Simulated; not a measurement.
# Magnetic state of Na4IrO4 from several starts

Wanted: the moments of Na4IrO4 and the energy of each order that was tried.

Main program and level: unnamed code; PBEsol with U = 2 eV on Ir d; plane-wave spin-polarised DFT, collinear, default PAW files, self-consistent single point.

### 1. Starting point

It takes space group I4/m (No. 87, tetragonal). Conventional cell: a = 7.184 Å, b = 7.184 Å, c = 4.725 Å, α = 90.00°, β = 90.00°, γ = 90.00°. Na has 5 O at 2.30 to 2.52 Å nearest. Nearest to Ir lie 4 O at 1.95 Å. O has 1 Ir at 1.95 Å and 5 Na at 2.30 to 2.52 Å nearest. Farther neighbours and most contacts between anions are not listed.

### 2. Order 1, typed as ferro +

The first start has every moment pointing the same way.

input.yaml

```yaml
crystal:
  lattice:
    - [-3.592, 3.592, 2.36245]
    - [3.592, -3.592, 2.36245]
    - [3.592, 3.592, -2.36245]
  atoms:
    - { symbol: Na, position: [0.59029371, 0.19617345, 0.78646716] }
    - { symbol: Na, position: [0.40970629, 0.80382655, 0.21353284] }
    - { symbol: Na, position: [0.19617345, 0.40970629, 0.60587974] }
    - { symbol: Na, position: [0.80382655, 0.59029371, 0.39412026] }
    - { symbol: Ir, position: [0.0, 0.0, 0.0], spin: 1.0 }
    - { symbol: O, position: [0.25769172, 0.08580099, 0.34349272] }
    - { symbol: O, position: [0.74230828, 0.914199, 0.65650728] }
    - { symbol: O, position: [0.085801, 0.74230828, 0.82810927] }
    - { symbol: O, position: [0.914199, 0.25769172, 0.17189073] }
magnetization:
  spin_polarized: true
kpoints:
  mp_grid: { grid: [8, 8, 8] }
hamiltonian:
  xc: pbesol
  hubbard: { sites: [{ species: Ir, l: d, u_eff: 2.0 }] }
scf:
  occupations: { method: fermi_dirac, width: 0.05 }
checkpoint:
  write: ground.run
  compress: false
  write_wavefunctions: false
  write_every: 100000
```

Launch:

```
> dft run input.yaml --threads 8 --pin off --max-ram 16384MiB --backend cpu --events-out ev --progress --plain --runs-dir out
```

Numbers of over 12 decimals in the logs are rounded to 6 here.

Output:

```text
Na: projections on atomic orbitals take those of the free atom [He] 2s2 2p6 3s1, of charge +0.00 (hamiltonian.pseudopotentials.projection_atoms); the dataset's partial waves leave at most 1.8e-8 of an orbital's norm unspanned inside its sphere
Ir: projections on atomic orbitals take those of the free atom [Kr 4d10 4f14] 5s2 5p6 5d7 6s2, of charge +0.00 (hamiltonian.pseudopotentials.projection_atoms); the dataset's partial waves leave at most 8.4e-5 of an orbital's norm unspanned inside its sphere
O: projections on atomic orbitals take those of the free atom [He] 2s2 2p4, of charge +0.00 (hamiltonian.pseudopotentials.projection_atoms); the dataset's partial waves leave at most 1.9e-8 of an orbital's norm unspanned inside its sphere
Engine: dft, aarch64-unknown-linux-gnu
Pseudopotentials: kind: paw
Pseudopotential: Na, paw, valence charge 9, recommended cutoff 420 eV (normal), Na.paw
Pseudopotential: Ir, paw, valence charge 17, recommended cutoff 420 eV (normal), Ir.paw
Pseudopotential: O, paw, valence charge 6, recommended cutoff 420 eV (normal), O.paw
Functional definition: PBEsol
  exchange = pbesol_x
  correlation = pbesol_c
Crystal: 9 atoms, lattice volume = 121.926 Å³
Basis set: ecut = 420 eV, 2399 PW (Γ)
Bands: 48, of which v1, the nominal top of the filled ones, is band 39 counted from 1 (38 counted from 0)
Symmetry: 8 space group operations
Space group: I4/m (ITA 87), of the structure as read, at distance tolerance 5.0e-5 Å
Magnetic group: BNS 87.75 (UNI 735), of the structure as read, at distance tolerance 5.0e-5 Å
k-points: 78 of 512
Non-local potential: Na, projectors of the file, l = 0: 3, l = 1: 2, l = 2: 1
Non-local potential: Ir, projectors of the file, l = 0: 3, l = 1: 2, l = 2: 2, l = 3: 1
Non-local potential: O, projectors of the file, l = 0: 2, l = 1: 2, l = 2: 1
PAW form: soft (Blöchl's): semilocal exchange-correlation on the pseudo side does not see the compensation charge
PAW frozen core: Na, regenerated for the run's functional, and the local potential with it (the file was generated under x = pbe(κ = 0.804, μ = 0.219515), c = pbe(β = 0.066725))
PAW frozen core: Ir, regenerated for the run's functional, and the local potential with it (the file was generated under x = pbe(κ = 0.804, μ = 0.219515), c = pbe(β = 0.066725))
PAW frozen core: O, regenerated for the run's functional, and the local potential with it (the file was generated under x = pbe(κ = 0.804, μ = 0.219515), c = pbe(β = 0.066725))
PAW one-centre angular grid: Na, 110 points (default); XC on 64 Gauss nodes
PAW one-centre angular grid: Ir, 590 points (default); XC on 64 Gauss nodes
PAW one-centre angular grid: O, 110 points (default); XC on 64 Gauss nodes
Initial density: superposition of atomic densities (chi_scale 0.1, normalization cell, long waves kept (reshape's long-wave potential 0.03 eV rms))
Starting moments: Σ|m| = 1 μB on 1 of 9 sites
Initial wavefunctions: pseudopotential atomic-orbital guess
Functional: x = pbesol(κ = 0.804, μ = 0.123457), c = pbesol(β = 0.046)
SCF iter   1: F=—  HF=-19948.976517 eV  |F-HF|=—  |Δ(HF+E_count)|=         —  Δρ=5.23e-2 (↑5.14e-2 ↓5.23e-2)  dr2=1.25e1  dr2_m=1.55e-1  M=1.308 μB ∫|m|=1.362 μB  β_m=0.30  ethr=3.10e-3  ⟨swp⟩=6.0  Hψ=25560  notcnv=0  defer=7
preconditioner: auto → Kerker (q_TF=auto, 2.527 Å⁻¹)  [metal: Δε(μ)=0.005 eV  Ē_g=11.050 eV  σ=0.050 eV  W_gap=0.02  n_scr=36 (ndim 8)  ℏωp=20.5 eV  f_vac=0.000  D(μ)=7.91/eV (n_scr^D=86)]
spin=Collinear: Kerker preconditioning applied to the charge; magnetization (m = ρ↑ − ρ↓) channel mixes plain (no charge-response kernel on spin).
SCF iter   2: F=—  HF=-19946.861077 eV  |F-HF|=—  |Δ(HF+E_count)|=    2.12e0  Δρ=3.48e-2 (↑3.15e-2 ↓3.48e-2)  dr2=5.86e0  dr2_m=1.17e-1  M=1.578 μB ∫|m|=1.621 μB  β_m=1.00  ethr=3.10e-3  ⟨swp⟩=2.8  Hψ=14889  notcnv=0  defer=299
SCF iter   3: F=—  HF=-19945.372208 eV  |F-HF|=—  |Δ(HF+E_count)|=    1.49e0  Δρ=2.49e-2 (↑2.49e-2 ↓1.80e-2)  dr2=7.67e-1  dr2_m=3.19e-1  M=2.814 μB ∫|m|=2.857 μB  β_m=1.00  ethr=3.10e-3  ⟨swp⟩=3.1  Hψ=14907  notcnv=0  defer=299
SCF iter   4: F=—  HF=-19945.394470 eV  |F-HF|=—  |Δ(HF+E_count)|=   2.23e-2  Δρ=1.02e-2 (↑1.02e-2 ↓7.85e-3)  dr2=3.45e-1  dr2_m=1.64e-2  M=2.996 μB ∫|m|=3.082 μB  β_m=1.00  ethr=9.96e-4  ⟨swp⟩=2.1  Hψ=9749  notcnv=0  defer=322
SCF iter   5: F=—  HF=-19945.351596 eV  |F-HF|=—  |Δ(HF+E_count)|=   4.29e-2  Δρ=4.98e-3 (↑3.86e-3 ↓4.98e-3)  dr2=5.64e-2  dr2_m=2.87e-3  M=2.997 μB ∫|m|=3.104 μB  β_m=0.30  ethr=4.48e-4  ⟨swp⟩=3.1  Hψ=13020  notcnv=0  defer=322
Mixer restart at iter 5: flushing history
spin-set hold released at iteration 5 (site moments contracting): the magnetisation degrees of freedom join the quasi-Newton model from the next iteration; the mixer history was flushed
SCF iter   6: F=—  HF=-19945.400957 eV  |F-HF|=—  |Δ(HF+E_count)|=   4.94e-2  Δρ=3.00e-3 (↑2.94e-3 ↓3.00e-3)  dr2=2.89e-2  dr2_m=1.13e-3  M=2.999 μB ∫|m|=3.109 μB  β_m=0.60  ethr=7.32e-5  ⟨swp⟩=1.6  Hψ=9093  notcnv=0  defer=330
SCF iter   7: F=—  HF=-19945.455884 eV  |F-HF|=—  |Δ(HF+E_count)|=   5.49e-2  Δρ=1.70e-3 (↑1.01e-3 ↓1.70e-3)  dr2=1.19e-2  dr2_m=4.74e-4  M=3.000 μB ∫|m|=3.121 μB  β_m=0.63  ethr=3.75e-5  ⟨swp⟩=2.0  Hψ=10426  notcnv=0  defer=330
SCF iter   8: F=—  HF=-19945.456399 eV  |F-HF|=—  |Δ(HF+E_count)|=   5.15e-4  Δρ=5.81e-4 (↑5.81e-4 ↓5.47e-4)  dr2=5.29e-3  dr2_m=6.69e-5  M=3.000 μB ∫|m|=3.126 μB  β_m=0.81  ethr=1.55e-5  ⟨swp⟩=1.5  Hψ=8373  notcnv=0  defer=329
SCF iter   9: F=—  HF=-19945.455527 eV  |F-HF|=—  |Δ(HF+E_count)|=   8.72e-4  Δρ=2.87e-4 (↑2.26e-4 ↓2.87e-4)  dr2=6.34e-4  dr2_m=1.26e-5  M=3.000 μB ∫|m|=3.128 μB  β_m=0.84  ethr=6.87e-6  ⟨swp⟩=2.8  Hψ=11135  notcnv=0  defer=329
[...]
SCF 1 converged in 14 iterations: F = -19945.455485 eV  dr2 = 1.84e-8
  greatest PAW one-centre occupation: 1.000 electrons in one spin orbital (limit 2), on the Ir atom at site 4 (counted from 0), in its partial waves of l = 0
Symmetry: 4 space group operations
k-points: 150 of 512
Initial density: read from a saved state, or passed on in memory by an earlier SCF of this step, an earlier step, the calling program or the single point that the run made first
Starting moments: Σ|m| = 1 μB on 1 of 9 sites; this step starts from the density that it was given
[...]
preconditioner: auto → Resta (q_TF=auto, 2.527 Å⁻¹)  ε∞=3.1  [insulator: Δε(μ)=0.290 eV  Ē_g=18.305 eV  σ=0.050 eV  W_gap=0.89  n_scr=36 (ndim 8)  ℏωp=26.3 eV  f_vac=0.080  D(μ)=0.31/eV (n_scr^D=0)  ε∞_Penn≈3.1]
spin=Collinear: Resta preconditioning applied to the charge; magnetization (m = ρ↑ − ρ↓) channel mixes plain (no charge-response kernel on spin).
[...]
SCF iter   3: F=—  HF=-19945.455486 eV  |F-HF|=—  |Δ(HF+E_count)|=   3.31e-6  Δρ=3.53e-5 (↑1.24e-5 ↓3.53e-5)  dr2=3.52e-6  dr2_m=2.05e-7  M=3.000 μB ∫|m|=3.128 μB  ethr=7.29e-7  ⟨swp⟩=1.0  Hψ=30000  notcnv=0
SCF iter   4: F=-19945.455485 eV  HF=-19945.455485 eV  |F-HF|=2.76e-8  |Δ(HF+E_count)|=   5.48e-7  Δρ=2.62e-6 (↑2.29e-6 ↓2.62e-6)  dr2=3.00e-8  dr2_m=4.72e-10  M=3.000 μB ∫|m|=3.128 μB  ethr=1.30e-10  ⟨swp⟩=1.9  Hψ=33817  notcnv=0
SCF iter   5: F=-19945.455485 eV  HF=-19945.455485 eV  |F-HF|=2.83e-8  |Δ(HF+E_count)|=  1.16e-10  Δρ=2.64e-6 (↑2.35e-6 ↓2.64e-6)  dr2=3.08e-8  dr2_m=4.74e-10  M=3.000 μB ∫|m|=3.128 μB  ethr=3.90e-11  ⟨swp⟩=1.0  Hψ=41713  notcnv=0
SCF 2 converged in 5 iterations: F = -19945.455485 eV  dr2 = 3.08e-8
SCF iter   1: F=—  HF=-19944.391226 eV  |F-HF|=—  |Δ(HF+E_count)|=         —  Δρ=1.07e-2 (↑4.17e-4 ↓1.07e-2)  dr2=1.60e-1  dr2_m=3.22e-2  M=2.971 μB ∫|m|=3.168 μB  ethr=1.30e-6  ⟨swp⟩=1.0  Hψ=48089  notcnv=0
preconditioner: auto → Resta (q_TF=auto, 2.527 Å⁻¹)  ε∞=3.1  [insulator: Δε(μ)=0.251 eV  Ē_g=18.260 eV  σ=0.050 eV  W_gap=0.85  n_scr=36 (ndim 8)  ℏωp=26.3 eV  f_vac=0.080  D(μ)=0.56/eV (n_scr^D=0)  ε∞_Penn≈3.1]
spin=Collinear: Resta preconditioning applied to the charge; magnetization (m = ρ↑ − ρ↓) channel mixes plain (no charge-response kernel on spin).
SCF iter   2: F=—  HF=-19945.455632 eV  |F-HF|=—  |Δ(HF+E_count)|=         —  Δρ=4.18e-4 (↑3.16e-4 ↓4.18e-4)  dr2=6.66e-4  dr2_m=2.16e-5  M=3.000 μB ∫|m|=3.128 μB  ethr=1.30e-6  ⟨swp⟩=1.0  Hψ=23556  notcnv=0
SCF iter   3: F=—  HF=-19945.455485 eV  |F-HF|=—  |Δ(HF+E_count)|=   1.47e-4  Δρ=1.12e-5 (↑1.86e-6 ↓1.12e-5)  dr2=1.59e-7  dr2_m=3.05e-8  M=3.000 μB ∫|m|=3.128 μB  ethr=8.65e-7  ⟨swp⟩=1.0  Hψ=15601  notcnv=0
SCF iter   4: F=-19945.455485 eV  HF=-19945.455485 eV  |F-HF|=2.55e-11  |Δ(HF+E_count)|=   3.25e-8  Δρ=7.34e-7 (↑2.88e-7 ↓7.34e-7)  dr2=3.44e-10  dr2_m=1.55e-10  M=3.000 μB ∫|m|=3.128 μB  ethr=1.30e-10  ⟨swp⟩=1.0  Hψ=17692  notcnv=0
iter 5 did not close the SCF: its close was put off until two iterations running show no level that it waits for move by more than its bar (scf_convergence_deferred on its scf_iter line)
SCF iter   5: F=-19945.455485 eV  HF=-19945.455485 eV  |F-HF|=2.91e-11  |Δ(HF+E_count)|=  4.00e-11  Δρ=7.40e-7 (↑2.92e-7 ↓7.40e-7)  dr2=3.47e-10  dr2_m=1.61e-10  M=3.000 μB ∫|m|=3.128 μB  ethr=1.00e-12  ⟨swp⟩=1.0  Hψ=25642  notcnv=0
SCF iter   6: F=-19945.455485 eV  HF=-19945.455485 eV  |F-HF|=3.27e-11  |Δ(HF+E_count)|=  1.53e-10  Δρ=1.11e-7 (↑9.42e-8 ↓1.11e-7)  dr2=3.30e-11  dr2_m=1.66e-12  M=3.000 μB ∫|m|=3.128 μB  ethr=1.00e-12  ⟨swp⟩=1.0  Hψ=21038  notcnv=0
SCF 3 converged in 6 iterations: F = -19945.455485 eV  dr2 = 3.30e-11
an SCF from another whole filling of 1 corrected shell (1 electron), with 4 of the crystal's symmetry operations given up (150 k-points in place of 78), reached no lower state that the run goes on to. This is no proof of a minimum. Whole fillings of corrected shells: 2 of 2 tried, 0 with no close
SCF converged after 14 iterations
Magnetization: 2.9997 μB (39.9999 up, 37.0001 down)
Absolute magnetization: 3.1308 μB (∫|ρ↑−ρ↓|, with the PAW one-centre terms)
Spin contamination: 0.0082 ħ² per cell (⟨S²⟩ above its minimum at these occupations)
Per-site moments (μB) at R_I (Å): [(0.00370034, 0.949297), (0.00370034, 0.949297), (0.00370034, 0.949297), (0.00370034, 0.949297), (1.160857, 0.804861), (0.278322, 0.804861), (0.278322, 0.804861), (0.278322, 0.804861), (0.278322, 0.804861)]
Free energy (F): -19945.455485 eV
Harris-Foulkes:  -19945.455485 eV  (|F-HF|=2.84e-9)
Internal energy: -19945.455361 eV  (E = F + TS)
E sigma→0 (E₀):  -19945.455423 eV
Entropy (-TS):   -0.000125 eV (-0.014 meV/atom)
Fermi energy:    6.515694 eV
--- Per-component energies (eV) ---
  E_band       = -1158.906064
  E_kinetic    = 1796.268290
  E_local      = -8097.655961  (includes V_loc(G=0)·N_el)
  E_nonlocal   = 734.688863
  E_hartree    = 2905.461331
  E_xc         = -709.233043
  E_vxc        = -869.208167  (∫ρ·V_xc dr)
  E_hubbard    = 1.509398  (on-site DFT+U / exact-exchange correction)
  E_vhub       = -4.075316  (the Hubbard potential's part of the band-sum identity)
  E_paw        = -10709.630505  (= ΣΔE_a)
  E_vpaw       = -529.854808  (= ΣTr[D̂ρ^β])
  E_aug_tail   = 0.009772  (compensation charges beyond the density's cutoff)
  E_ewald      = -5867.498717
  E_core_change = 0.625211  (= ΣΔE_core)
  E_smearing   = -0.000125  (= −TS)
  E_closure    = -0.000000  (closes the sum)
  Σ components = -19945.455485   (vs F -19945.455485, Δ=0.00e0)
Occupation matrices written to <dir>
```

Elapsed: 3.2 min, on 8 threads of Arm Neoverse N1, shared host; peak memory 4.3 GiB; 25 min of CPU time.

Reading the cycles: dr2 is the Hartree energy of the density residual (eV), the measure of convergence; HF is the Harris–Foulkes estimate of the energy, which meets the free energy F at convergence.

Site moment by atom:

| atom | site moment (μB) |
| --- | --- |
| Na1 | 0.00 |
| Na2 | 0.00 |
| Na3 | 0.00 |
| Na4 | 0.00 |
| Ir5 | 1.16 |
| O6 | 0.28 |
| O7 | 0.28 |
| O8 | 0.28 |
| O9 | 0.28 |

The run ends ferromagnetic, with moments up to 1.16 μB.

### 3. Order 2, typed as antiferro q=(0,1/2,0) +−

Wavevectors q are in fractions of the reciprocal vectors of the first cell as typed.

Now an order with opposed moments, at the same cutoff and smearing.

The shells start from the occupation matrices of the lowest run so far, in the hope that the orders share one orbital state.

This order needs a doubled cell of 18 atoms.

input.yaml

```yaml
crystal:
  lattice:
    - [-3.592, 3.592, 2.36245]
    - [7.184, -7.184, 4.7249]
    - [3.592, 3.592, -2.36245]
  atoms:
    - { symbol: Na, position: [0.59029371, 0.098086725, 0.78646716] }
    - { symbol: Na, position: [0.59029371, 0.598086725, 0.78646716] }
    - { symbol: Na, position: [0.40970629, 0.401913275, 0.21353284] }
    - { symbol: Na, position: [0.40970629, 0.901913275, 0.21353284] }
    - { symbol: Na, position: [0.19617345, 0.204853145, 0.60587974] }
    - { symbol: Na, position: [0.19617345, 0.704853145, 0.60587974] }
    - { symbol: Na, position: [0.80382655, 0.295146855, 0.39412026] }
    - { symbol: Na, position: [0.80382655, 0.795146855, 0.39412026] }
    - { symbol: Ir, position: [0.0, 0.0, 0.0], spin: 1.0 }
    - { symbol: Ir, position: [0.0, 0.5, 0.0], spin: -1.0 }
    - { symbol: O, position: [0.25769172, 0.042900495, 0.34349272] }
    - { symbol: O, position: [0.25769172, 0.542900495, 0.34349272] }
    - { symbol: O, position: [0.74230828, 0.4570995, 0.65650728] }
    - { symbol: O, position: [0.74230828, 0.9570995, 0.65650728] }
    - { symbol: O, position: [0.085801, 0.37115414, 0.82810927] }
    - { symbol: O, position: [0.085801, 0.87115414, 0.82810927] }
    - { symbol: O, position: [0.914199, 0.12884586, 0.17189073] }
    - { symbol: O, position: [0.914199, 0.62884586, 0.17189073] }
magnetization:
  spin_polarized: true
kpoints:
  mp_grid: { grid: [8, 4, 8] }
hamiltonian:
  xc: pbesol
  hubbard:
    occupation_matrices:
      a4_more:
        matrix:
          - [0.865, 0.0, 0.0, 0.0, 0.0]
          - [0.0, 0.9973, 0.0, 0.0, 0.0]
          - [0.0, 0.0, 0.9973, 0.0, 0.0]
          - [0.0, 0.0, 0.0, 0.6797, 0.2336]
          - [0.0, 0.0, 0.0, 0.2336, 0.8184]
      a4_less:
        matrix:
          - [0.8412, 0.0, 0.0, 0.0, 0.0]
          - [0.0, 0.483, 0.0, 0.0, 0.0]
          - [0.0, 0.0, 0.483, 0.0, 0.0]
          - [0.0, 0.0, 0.0, 0.4705, -0.0125]
          - [0.0, 0.0, 0.0, -0.0125, 0.4588]
    sites:
      - { site: 8, l: d, u_eff: 2.0, starting_ns: [{ spin: up, occupation_matrix: a4_more }, { spin: down, occupation_matrix: a4_less }] }
      - { site: 9, l: d, u_eff: 2.0, starting_ns: [{ spin: up, occupation_matrix: a4_less }, { spin: down, occupation_matrix: a4_more }] }
scf:
  occupations: { method: fermi_dirac, width: 0.05 }
  lower_state_search: "off"
checkpoint:
  write: ground.run
  compress: false
  write_wavefunctions: false
  write_every: 100000
```

Output:

```text
[...]
Crystal: 18 atoms, lattice volume = 243.851 Å³
Basis set: ecut = 420 eV, 4795 PW (Γ)
Bands: 96, of which v1, the nominal top of the filled ones, is band 77 counted from 1 (76 counted from 0)
Symmetry: 2 space group operations
[...]
k-points: 132 of 256
[...]
Starting moments: Σ|m| = 2 μB on 2 of 18 sites
Starting magnetic order: antiferromagnet; a translation exchanges its spin sublattices: spin-degenerate at every k-point
[...]
the translation (0, 0.5, 0) carries every atom to within crystal.symmetry.tolerance of an atom of its element with the starting moment reversed, but both spin channels are solved: the dense FFT box has an odd point count along it
SCF iter   1: F=—  HF=-39898.441992 eV  |F-HF|=—  |Δ(HF+E_count)|=         —  Δρ=5.39e-2 (↑5.39e-2 ↓5.39e-2)  dr2=2.49e1  dr2_m=1.17e0  M=0.000 μB ∫|m|=5.174 μB  β_m=1.00  ethr=3.10e-3  ⟨swp⟩=6.0  Hψ=84820  notcnv=0  defer=892
[...]
SCF iter  14: F=-39890.931574 eV  HF=-39890.931574 eV  |F-HF|=1.35e-8  |Δ(HF+E_count)|=   2.80e-8  Δρ=1.56e-6 (↑1.56e-6 ↓1.54e-6)  dr2=2.04e-8  dr2_m=5.05e-10  M=0.000 μB ∫|m|=6.151 μB  ethr=6.49e-11  ⟨swp⟩=1.0  Hψ=55594  notcnv=0
SCF 1 converged in 14 iterations: F = -39890.931574 eV  dr2 = 2.04e-8
[...]
SCF converged after 14 iterations
Magnetization: 0.0000 μB (77.0000 up, 77.0000 down)
Absolute magnetization: 6.1557 μB (∫|ρ↑−ρ↓|, with the PAW one-centre terms)
[...]
Per-site moments (μB) at R_I (Å): [(0.00213402, 0.949297), (-0.00213395, 0.949297), (-0.00213395, 0.949297), (0.00213402, 0.949297), (0.00247854, 0.949297), (-0.00247855, 0.949297), (-0.00247855, 0.949297), (0.00247854, 0.949297), (1.153964, 0.804861), (-1.153961652853, 0.804861), (0.272145, 0.804861), (-0.272146, 0.804861), (-0.272146, 0.804861), (0.272145, 0.804861), (-0.271401, 0.804861), (0.271400, 0.804861), (0.271400, 0.804861), (-0.271401, 0.804861)]
Free energy (F): -39890.931574 eV
[...]
Internal energy: -39890.931421 eV  (E = F + TS)
E sigma→0 (E₀):  -39890.931498 eV
Entropy (-TS):   -0.000154 eV (-0.009 meV/atom)
Fermi energy:    6.515276 eV
[...]
--- Specified on-site occupations, and those of the state reported ---
  electrons in the specified blocks: 14.1884 specified, 14.1925 found
  site 8 (l=d) ↓: largest change of an orbital's occupation 0.0046; electrons 2.7365 specified, 2.7423 found; spectral distance 0.0045
  site 9 (l=d) ↑: largest change of an orbital's occupation 0.0046; electrons 2.7365 specified, 2.7423 found; spectral distance 0.0045
[...]
Occupation matrices written to <dir>
```

Wall time 2 min (8 threads); peak memory 4.8 GiB; 16 min of CPU time.

Site moment by atom:

| atom | site moment (μB) |
| --- | --- |
| Na1 | 0.00 |
| Na2 | 0.00 |
| Na3 | 0.00 |
| Na4 | 0.00 |
| Na5 | 0.00 |
| Na6 | 0.00 |
| Na7 | 0.00 |
| Na8 | 0.00 |
| Ir9 | 1.15 |
| Ir10 | -1.15 |
| O11 | 0.27 |
| O12 | -0.27 |
| O13 | -0.27 |
| O14 | 0.27 |
| O15 | -0.27 |
| O16 | 0.27 |
| O17 | 0.27 |
| O18 | -0.27 |

The run ends antiferromagnetic, with moments up to 1.15 μB, 1.14 meV an atom below the first run in free energy.

(Continued in part 2 of 2.)

[Logs and program files are shortened in this print: banners, set-up blocks, solver, clock and traceback lines can be left out without a mark of their own.]

[Logs are printed without paths, hosts, clocks, repeated set-up lines and the standing remarks that a program may print on its own settings, such as how far it seeks lower states.]

[Hosts, paths, dates, database ids (printed as entryN), source tags and the programs' standing remarks are cut or masked in the printed files.]

[Where a cell is said to come from a database of computed structures, the database is the Materials Project.]
